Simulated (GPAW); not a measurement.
Records of electronic-structure calculations.

Cu K ELNES/XANES of Cu2GeS3 (Cc) from DFT. The structure is monoclinic, space group Cc (No. 9). Conventional cell: a = 6.418 Å, b = 11.203 Å, c = 6.440 Å, α = 90.00°, β = 109.07°, γ = 90.00°. Nearest to Ge lie 4 S at 2.21 to 2.35 Å. Cu has 4 S at 2.27 to 2.30 Å nearest. Nearest to Cu lie 4 S at 2.28 to 2.31 Å. S has 2 Cu at 2.30 to 2.31 Å and 2 Ge at 2.32 to 2.35 Å nearest. Nearest to S lie 1 Ge at 2.21 Å and 3 Cu at 2.27 to 2.28 Å. Nearest to S lie 1 Ge at 2.21 Å and 3 Cu at 2.27 to 2.28 Å. Farther neighbours and most contacts between anions are not listed. The calculation used X-ray absorption from dipole matrix elements to empty bands, plane-wave PAW LDA (and 1 further level or step) in GPAW 26.7.0, with absorber element Cu, edge K, core hole XCH, cutoff 430 eV, 3×3×3 k-mesh, smearing width 0.1 eV, charge keyword -1 e, hole distance 6.418 Å, k mesh spectrum 3×3×3, empty bands 133, core width tabulated 1.55 eV in one of its runs. The absorber and edge are Cu K, atom 3 of the ground-state input (counted from 1) and the surroundings are 2 S at 2.27 Å, 1 S at 2.28 Å and 1 S at 2.30 Å (tetrahedral, site symmetry 1). The highest intensity below 24 eV is 5.0 eV above the zero, height 1.49 and the photon energy of the zero, with the added terms is 8961.9 eV (raw 8991.7 eV; LDA puts this hole about 18 eV below PBE, itself good to a few eV). It took 7 runs, 3 min in all on 4 MPI ranks of AMD EPYC 9R45 (Zen 5), shared host (the runs of this entry). The Cu K edge of atom 3, with 2 S at 2.27 Å, 1 S at 2.28 Å and 1 S at 2.30 Å (tetrahedral, site symmetry 1), has its highest intensity of the first 24 eV at 5.0 eV above the zero, near 8967 eV in photon energy (LDA puts this hole about 18 eV below PBE, itself good to a few eV), 1.5 times the mean level of the first 20 eV (Gaussian full width 1.55 eV up to 4 eV, rising linearly to 3.5 eV at 25 eV). The Cu K spectra of the 2 sites differ in shape by up to 2 % r.m.s. after the best shift, and their zeros spread over 0.01 eV. 1 further run of this session is left out of this account as redundant. The script folds with a Gaussian, whereas the core hole's own line is a Lorentzian, so the onset is too steep and the first peak too high. The unit cell's mesh shows no gap over 0.35 eV. That is right for a metallic compound; for a small-gap or correlated insulator it would be the fault of the functional or of the assumed magnetic order, and the hole would be screened too well. The holes are only 6.4 Å apart, so the shape is probably not converged with cell size; no larger cell was run here. The mesh is coarse (0.39 Å⁻¹ between points), so small maxima may be mesh ripples. The structure is a computed Materials Project entry and may be a hypothetical form.

```
Ge Cu S
1.0
     3.20889   -5.60147    0.00000
     3.20889    5.60147    0.00000
    -2.10434    0.00000    6.08623
Ge Cu S
2 4 6
Direct
  0.72359 0.54872 0.37919
  0.54872 0.72359 0.87919
  0.37284 0.86895 0.36024
  0.03060 0.20058 0.36003
  0.86895 0.37284 0.86024
  0.20058 0.03060 0.86003
  0.41344 0.57797 0.49355
  0.57797 0.41344 0.99355
  0.91580 0.08466 0.98477
  0.08466 0.91580 0.48477
  0.25029 0.74456 0.98722
  0.74456 0.25029 0.48722
```

[Logs are printed without paths, hosts, clocks, repeated set-up lines and the standing remarks that a program may print on its own settings, such as how far it seeks lower states.]

[Hosts, paths, dates, database ids (printed as entryN), source tags and the programs' standing remarks are cut or masked in the printed files.]

[Lists of maxima count a maximum above −3 eV only where it reaches 4 % of the highest in the window and stands out from its surroundings by 2 % of it (1.5 % where it reaches 55 %); shoulders and weaker maxima are passed over, and of the rest the first, up to two pre-edge ones and the few strongest are named.]
